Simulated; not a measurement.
**Cost against accuracy in the optics of CoO (model structure)**

How far do the settings move the optical read-outs of CoO (model structure)? The structure is a model built here, which may or may not match a known phase.

Program: an electronic-structure code. Level of theory: DFT, PBE+U, plane-wave PAW, default files, scalar-relativistic, independent-particle optical response without local fields. Results are calculated unless marked as measured.

## Step 1: Set-up

The cell holds 4 atoms: 2 Co and 2 O. Cell: a = 3.073 Å, b = 3.073 Å, c = 27.795 Å, α = 90.0°, β = 90.0°, γ = 90.0°. All S replaced by O in a single layer of CoS. Vacuum lies along c. The height across the vacuum is the one that the program set for its solve, not the one typed.

## Step 2: Relaxation

Spectra hang on bond lengths, so the cell is first brought to its minimum.

This step: DFT, PBE+U, plane-wave PAW, default files, scalar-relativistic, relaxation.

The input, input.yaml:

```yaml
crystal:
  lattice:
    - [3.07281044, 0.0, 0.0]
    - [0.0, 3.07281044, 0.0]
    - [0.0, 0.0, 18.35510495]
  atoms:
    - { symbol: Co, position: [0.5, 0.0, 0.5], spin: 2.0 }
    - { symbol: Co, position: [0.0, 0.5, 0.5], spin: 2.0 }
    - { symbol: O, position: [0.0, 0.0, 0.55440588] }
    - { symbol: O, position: [0.5, 0.5, 0.44559412] }
  periodic: [true, true, false]
magnetization:
  spin_polarized: true
kpoints:
  mp_grid: { grid: [9, 9, 1] }
scf:
  occupations: { method: fermi_dirac, width: 0.05 }
hamiltonian:
  xc: pbe
  pseudopotentials: { kind: paw }
  hubbard: [{ species: Co, l: d, u_eff: 3.3 }]
output:
  forces: true
  stress: true
relax:
  f_tol: 0.02
  max_steps: 50
  cell: {}
```

Command:

```console
dft run input.yaml --threads 4 --pin off --max-ram 8192MiB --backend cpu --events-out ev --progress --plain --runs-dir out
```

Numbers of over 12 decimals in the logs are rounded to 6 here.

What it wrote:

```text
[...]
cell:  # Å, volume = 432.0300 Å³
    - [3.942553, 0, 0]
    - [0, 3.942553, 0]
    - [0, 0, 27.794503]
  atoms:
    - { symbol: Co, position: [0.500000, 0, 0.330193] }
    - { symbol: Co, position: [0, 0.500000, 0.330193] }
    - { symbol: O, position: [0, 0, 0.345662] }
    - { symbol: O, position: [0.500000, 0.500000, 0.314724] }
[key lines of the parts left out:]
SCF converged after 8 iterations
Magnetization: 6.0000 μB (26.0000 up, 20.0000 down)
Free energy (F): -11381.914185 eV
Fermi energy:    -4.191281 eV
P = ½ c Tr σ = 0.0025 N/m
```

Wall time 2.2 min (4 threads of Intel Xeon Platinum 8488C (Sapphire Rapids), shared host); peak memory 1.9 GiB; 8.4 min of CPU time.

With the open boundary the program solves in a cell lengthened to 27.8 Å along the normal; volumes below are of that cell.

Step by step:

| step | energy less that of the first step (eV) | largest force component (eV/Å) | volume (Å³) |
| --- | --- | --- | --- |
| 1 | 0.0000 | 5.2307 | 262.44 |
| 2 | -1.8094 | 2.4713 | 286.40 |
| 3 | -2.9711 | 0.3556 | 313.77 |
| 4 | -3.5050 | 0.2094 | 343.12 |
| 5 | -3.5466 | 0.3028 | 357.18 |
| 6 | -3.5542 | 0.1826 | 357.17 |
| 7 | -3.5605 | 0.0017 | 355.39 |
| 8 | -3.5604 | 0.0001 | 355.58 |
| 9* | -4.1704 | 0.0057 | 355.58 |
| 10 | -4.5243 | 0.0431 | 379.54 |
| 11 | -4.7300 | 0.1146 | 410.93 |
| 12 | -4.7336 | 0.0569 | 421.53 |
| 13 | -4.7366 | 0.0222 | 419.84 |
| 14 | -4.7365 | 0.0002 | 420.00 |
| 15* | -4.8451 | 0.0069 | 420.00 |
| 16 | -4.8552 | 0.0066 | 427.79 |
| 17 | -4.8551 | 0.0017 | 431.42 |
| 18* | -4.8609 | 0.0014 | 431.42 |
| 19 | -4.8607 | 0.0004 | 432.03 |
| 20* | -4.8609 | 0.0004 | 432.03 |
| 20* | -4.8609 | 0.0004 | 432.03 |

Relaxation steps marked * repeat the geometry before them on a plane-wave basis chosen anew for their cell, so energy and pressure can jump there.

| cell as run | before | after | change |
| --- | --- | --- | --- |
| a (Å) | 3.073 | 3.943 | +28.3 % |
| b (Å) | 3.073 | 3.943 | +28.3 % |

The atoms that moved most (Å, along periodic axes as changes of fractional coordinates times the final cell, across vacuum about the mean position):

| atom | dx | dy | dz | length |
| --- | --- | --- | --- | --- |
| O4 | 0.000 | 0.000 | 0.569 | 0.569 |
| O3 | 0.000 | 0.000 | -0.569 | 0.569 |

The relaxed structure:

```xyz
4
Lattice="3.9426 0.0000 0.0000 0.0000 3.9426 0.0000 0.0000 0.0000 27.7945" Properties=species:S:1:pos:R:3
Co    1.9713    0.0000    9.1776
Co    0.0000    1.9713    9.1776
O     0.0000    0.0000    9.6075
O     1.9713    1.9713    8.7476
```

The relaxation ends with a largest force component of 4.4e-4 eV/Å.

## Step 3: Spectrum

The spectrum is a sum over vertical transitions between filled and empty bands at the fixed density, so many empty bands are needed.

This step: DFT, PBE+U, plane-wave PAW, default files, scalar-relativistic, independent-particle optical response without local fields.

The input, input.yaml:

```yaml
crystal:
  lattice:
    - [3.942552813, 0.0, 0.0]
    - [0.0, 3.942552813, 0.0]
    - [0.0, 0.0, 15.86]
  atoms:
    - { symbol: Co, position: [0.5, 0.0, 0.5], spin: 2.0 }
    - { symbol: Co, position: [0.0, 0.5, 0.5], spin: 2.0 }
    - { symbol: O, position: [0.0, 0.0, 0.527109317] }
    - { symbol: O, position: [0.5, 0.5, 0.472890683] }
magnetization:
  spin_polarized: true
kpoints:
  mp_grid: { grid: [7, 7, 1] }
scf:
  occupations: { method: gaussian, width: 0.02 }
hamiltonian:
  xc: pbe
  pseudopotentials: { kind: paw }
  hubbard: [{ species: Co, l: d, u_eff: 3.3 }]
output:
  optics:
    e_range: [0, 20]
    de: 0.05
    sigma: 0.1
    nscf_kmesh: { grid: [12, 12, 1] }
    bands: { spectra_wanted_up_to: 20 }
```

What it wrote:

```text
[...]
Crystal: 4 atoms, lattice volume = 246.523 Å³
Basis set: ecut = 420 eV, 4869 PW (Γ)
Bands: 30, of which v1, the nominal top of the filled ones, is band 23 counted from 1 (22 counted from 0)
[...]
k-points: 10 of 49
[...]
SCF 1 converged in 22 iterations: F = -11381.913994 eV  dr2 = 4.81e-12
[...]
k-points: 16 of 49 (time reversal used)
[...]
k-points: 16 of 49
[...]
SCF converged after 22 iterations
Magnetization: 6.0000 μB (26.0000 up, 20.0000 down)
[...]
Free energy (F): -11381.913994 eV
[...]
Fermi energy:    -1.296782 eV
[...]
(head of the table of spectra)
# eps_inf(xx yy zz) = 1.988267 1.988267 1.505461
# eps_inf_bands = all
# eps_inf_summed_bands(xx yy zz) = 1.955727 1.955727 1.472290
# eps_inf_completed(xx yy zz) = 1.988267 1.988267 1.505461
# k_sum = mesh_cells
# eps2_relative_error = 0.0009
# eps_inf_relative_error = 0.0042
# f_sum_n_eff(xx yy zz) = 16.765430 16.765430 16.389520 of n_electrons = 46.000000
# f_sum_n_eff_momentum_only(xx yy zz) = 12.379972 12.379972 11.609700
# n_bands = 102
# n_bands_set_by = photon_energy
# valid_up_to_ev = 28.225924
# evaluated_top_ev = 127.350000
# all_electron_strengths = true
# band_completion = completed
# lanczos_steps = 7
# wanted_up_to_ev = 20.000000
# change_inside_cells = 0.0003 (estimated)
```

Run time: 59 s. Hardware: 4 threads; peak memory 1.9 GiB; 3.8 min of CPU time.

Read-outs, printed or worked out from the files:

* magnetization: 6.000 μB
* absolute magnetization: 6.037 μB
* site moments: 2.520, 2.520, 0.2240, 0.2240 μB
* static polarisability along x: 1.247 Å
* onset (0.5 % absorbance, or the direct gap if higher): 2.604 eV
* strongest absorbance peak: 7.596 eV
* peak absorbance: 8.390 %
* least direct gap on the mesh: 2.596 eV
* bands summed: 102
* spectra valid up to: 28.23 eV
* program's estimate of the k-sum error in Im epsilon: 0.09 %
* electrons in the f-sum: 16.77

The absorbance of the free sheet, E ∥ x or y has structure finer than the step of the table below, so its rows give means over 0.5 eV, whole bins alone (the curve runs from 0 to 20 eV). Peaks (eV: height): 3.05: 4.94, 4.55: 5.02, 5.35: 4.84, 6.45: 4.67, 7.60: 8.39, 10.90: 4.21, 12.00: 6.95.

Table of absorbance of the free sheet, E ∥ x or y by photon energy; means over each step:

| photon energy (eV) | absorbance of the free sheet, E ∥ x or y (%) |
| --- | --- |
| 2.0 | 0 |
| 2.5 | 0.416 |
| 3.0 | 3.28 |
| 3.5 | 1.28 |
| 4.0 | 3.14 |
| 4.5 | 4.25 |
| 5.0 | 4.39 |
| 5.5 | 4.40 |
| 6.0 | 3.39 |
| 6.5 | 3.90 |
| 7.0 | 3.36 |
| 7.5 | 6.23 |
| 8.0 | 5.35 |
| 8.5 | 3.79 |
| 9.0 | 3.43 |
| 9.5 | 3.20 |
| 10.0 | 3.11 |
| 10.5 | 3.47 |
| 11.0 | 3.89 |
| 11.5 | 3.20 |
| 12.0 | 5.40 |
| 12.5 | 4.32 |
| 13.0 | 4.12 |
| 13.5 | 4.12 |
| 14.0 | 3.45 |
| 14.5 | 3.22 |
| 15.0 | 3.77 |
| 15.5 | 3.62 |
| 16.0 | 3.68 |
| 16.5 | 3.86 |
| 17.0 | 3.93 |
| 17.5 | 3.76 |
| 18.0 | 3.87 |
| 18.5 | 3.34 |
| 19.0 | 3.13 |
| 19.5 | 3.09 |

## Step 4: Sum at the mesh points, 12×12×1

Without k·p interpolation the sum runs over the mesh points alone, as most programs do it; it is cheaper and noisier.

input.yaml, as its differences from that of step 3:

```diff
@@ -26,2 +26,3 @@
     nscf_kmesh: { grid: [12, 12, 1] }
+    kdotp_interpolation: "off"
     bands: { spectra_wanted_up_to: 20 }
```

What it wrote:

```text
[...]
Crystal: 4 atoms, lattice volume = 246.523 Å³
Basis set: ecut = 420 eV, 4869 PW (Γ)
Bands: 30, of which v1, the nominal top of the filled ones, is band 23 counted from 1 (22 counted from 0)
[...]
k-points: 10 of 49
[...]
SCF 1 converged in 22 iterations: F = -11381.913994 eV  dr2 = 4.81e-12
[...]
k-points: 16 of 49 (time reversal used)
[...]
k-points: 16 of 49
[...]
SCF converged after 22 iterations
Magnetization: 6.0000 μB (26.0000 up, 20.0000 down)
[...]
Free energy (F): -11381.913994 eV
[...]
Fermi energy:    -1.296782 eV
[...]
(head of the table of spectra)
# eps_inf(xx yy zz) = 1.988185 1.988185 1.505476
# eps_inf_bands = all
# eps_inf_summed_bands(xx yy zz) = 1.955645 1.955645 1.472305
# eps_inf_completed(xx yy zz) = 1.988185 1.988185 1.505476
# k_sum = mesh_points (output.optics.kdotp_interpolation: off)
# eps_inf_relative_error = 0.0012
# f_sum_n_eff(xx yy zz) = 16.770495 16.770495 16.394055 of n_electrons = 46.000000
# f_sum_n_eff_momentum_only(xx yy zz) = 12.377867 12.377867 11.614498
# n_bands = 102
# n_bands_set_by = photon_energy
# valid_up_to_ev = 28.225924
# evaluated_top_ev = 126.950000
# all_electron_strengths = true
# band_completion = completed
# lanczos_steps = 7
# wanted_up_to_ev = 20.000000
```

Wall time 39 s (4 threads); peak memory 1.6 GiB.

The sum runs over mesh points 0.13 Å⁻¹ apart with no interpolation, so peaks are partly noise of the mesh and static values carry its error.

The absorbance of the free sheet has structure finer than the step of the table below, so its rows give means over 0.5 eV, whole bins alone (the curve runs from 0 to 20 eV). Peaks (eV: height): base run 3.05: 4.94, 4.55: 5.02, 5.35: 4.84, 6.45: 4.67, 7.60: 8.39, 10.90: 4.21, 12.00: 6.95; sum at the mesh points, 12×12×1 4.25: 4.94, 4.70: 5.54, 5.40: 5.22, 7.60: 8.10, 11.95: 7.22, 12.85: 4.87, 17.05: 4.80.

The runs together. Absorbance of the free sheet against photon energy; means over each step:

| photon energy (eV) | base run (%) | sum at the mesh points, 12×12×1 (%) |
| --- | --- | --- |
| 2.0 | 0 | 0 |
| 2.5 | 0.416 | 0.433 |
| 3.0 | 3.28 | 3.26 |
| 3.5 | 1.28 | 1.29 |
| 4.0 | 3.14 | 3.12 |
| 4.5 | 4.25 | 4.31 |
| 5.0 | 4.39 | 4.26 |
| 5.5 | 4.40 | 4.42 |
| 6.0 | 3.39 | 3.47 |
| 6.5 | 3.90 | 3.79 |
| 7.0 | 3.36 | 3.33 |
| 7.5 | 6.23 | 6.33 |
| 8.0 | 5.35 | 5.39 |
| 8.5 | 3.79 | 3.66 |
| 9.0 | 3.43 | 3.67 |
| 9.5 | 3.20 | 2.90 |
| 10.0 | 3.11 | 3.30 |
| 10.5 | 3.47 | 3.30 |
| 11.0 | 3.89 | 4.00 |
| 11.5 | 3.20 | 3.14 |
| 12.0 | 5.40 | 5.55 |
| 12.5 | 4.32 | 4.10 |
| 13.0 | 4.12 | 4.31 |
| 13.5 | 4.12 | 4.02 |
| 14.0 | 3.45 | 3.51 |
| 14.5 | 3.22 | 3.05 |
| 15.0 | 3.77 | 3.86 |
| 15.5 | 3.62 | 3.73 |
| 16.0 | 3.68 | 3.65 |
| 16.5 | 3.86 | 3.71 |
| 17.0 | 3.93 | 4.27 |
| 17.5 | 3.76 | 3.41 |
| 18.0 | 3.87 | 4.17 |
| 18.5 | 3.34 | 3.07 |
| 19.0 | 3.13 | 3.35 |
| 19.5 | 3.09 | 2.82 |

The static polarisability stays at 1.25 Å and the least direct gap stays at 2.60 eV, in 66 % of the base run's time.

## Step 5: Open boundary along the normal

Images of the sheet along the normal can still act on each other, so their distance or their coupling is changed.

input.yaml, as its differences from that of step 4:

```diff
@@ -10,2 +10,3 @@
     - { symbol: O, position: [0.5, 0.5, 0.472890683] }
+  periodic: [true, true, false]
 magnetization:
@@ -26,3 +27,2 @@
     nscf_kmesh: { grid: [12, 12, 1] }
-    kdotp_interpolation: "off"
     bands: { spectra_wanted_up_to: 20 }
```

What it wrote:

```text
[...]
Crystal: 4 atoms, lattice volume = 396.673 Å³
Basis set: ecut = 420 eV, 7805 PW (Γ)
Bands: 30, of which v1, the nominal top of the filled ones, is band 23 counted from 1 (22 counted from 0)
[...]
k-points: 10 of 49
[...]
SCF 1 converged in 25 iterations: F = -11381.914089 eV  dr2 = 1.32e-13
[...]
k-points: 16 of 49 (time reversal used)
[...]
k-points: 16 of 49
[...]
SCF converged after 25 iterations
Magnetization: 6.0000 μB (26.0000 up, 20.0000 down)
[...]
Free energy (F): -11381.914089 eV
[...]
Fermi energy:    -4.189402 eV
[...]
(head of the table of spectra)
# eps_inf(xx yy zz) = 1.614181 1.614181 1.314081
# eps_inf_bands = all
# eps_inf_summed_bands(xx yy zz) = 1.593779 1.593779 1.293282
# eps_inf_completed(xx yy zz) = 1.614181 1.614181 1.314081
# k_sum = mesh_cells
# eps2_relative_error = 0.0012
# eps_inf_relative_error = 0.0049
# f_sum_n_eff(xx yy zz) = 16.710778 16.710778 16.318245 of n_electrons = 46.000000
# f_sum_n_eff_momentum_only(xx yy zz) = 12.336384 12.336384 11.544152
# n_bands = 135
# n_bands_set_by = photon_energy
# valid_up_to_ev = 28.011655
# evaluated_top_ev = 127.550000
# all_electron_strengths = true
# band_completion = completed
# lanczos_steps = 6
# wanted_up_to_ev = 20.000000
# change_inside_cells = 0.0002 (estimated)
```

The job ended after 1.9 min (4 threads; peak memory 2.8 GiB).

Read-outs, printed or worked out from the files:

- absolute magnetization: 6.042 μB
- strongest absorbance peak: 7.602 eV
- peak absorbance: 8.391 %
- bands summed: 135
- spectra valid up to: 28.01 eV
- program's estimate of the k-sum error in Im epsilon: 0.12 %
- electrons in the f-sum: 16.71

The absorbance of the free sheet has structure finer than the step of the table below, so its rows give means over 1 eV, whole bins alone (the curve runs from 0 to 20 eV). Peaks (eV: height): base run 3.0: 4.94, 4.5: 5.02, 5.3: 4.84, 6.5: 4.67, 7.6: 8.39, 10.9: 4.21, 12.0: 6.95; open boundary along the normal 3.0: 4.94, 4.5: 5.02, 5.3: 4.83, 6.5: 4.67, 7.6: 8.39, 11.9: 7.07.

The runs together. Absorbance of the free sheet against photon energy; means over each step:

| photon energy (eV) | base run (%) | open boundary along the normal (%) |
| --- | --- | --- |
| 2 | 7.2e-4 | 7.3e-4 |
| 3 | 2.19 | 2.19 |
| 4 | 2.83 | 2.83 |
| 5 | 4.54 | 4.54 |
| 6 | 3.72 | 3.72 |
| 7 | 3.89 | 3.92 |
| 8 | 5.54 | 5.48 |
| 9 | 3.40 | 3.47 |
| 10 | 3.17 | 3.14 |
| 11 | 3.68 | 3.59 |
| 12 | 4.61 | 4.75 |
| 13 | 4.12 | 3.99 |
| 14 | 3.55 | 3.74 |
| 15 | 3.63 | 3.46 |
| 16 | 3.70 | 3.79 |
| 17 | 3.84 | 3.81 |
| 18 | 3.74 | 3.73 |
| 19 | 3.20 | 3.21 |

The static polarisability stays at 1.25 Å, the least direct gap stays at 2.60 eV, the onset stays at 2.60 eV and the strongest peak stays at 7.60 eV, at 1.9 times the base run's time.

[end of part 1 of 2]

[Logs are printed without paths, hosts, clocks, repeated set-up lines and the standing remarks that a program may print on its own settings, such as how far it seeks lower states.]

[Hosts, paths, dates, database ids (printed as entryN), source tags and the programs' standing remarks are cut or masked in the printed files.]
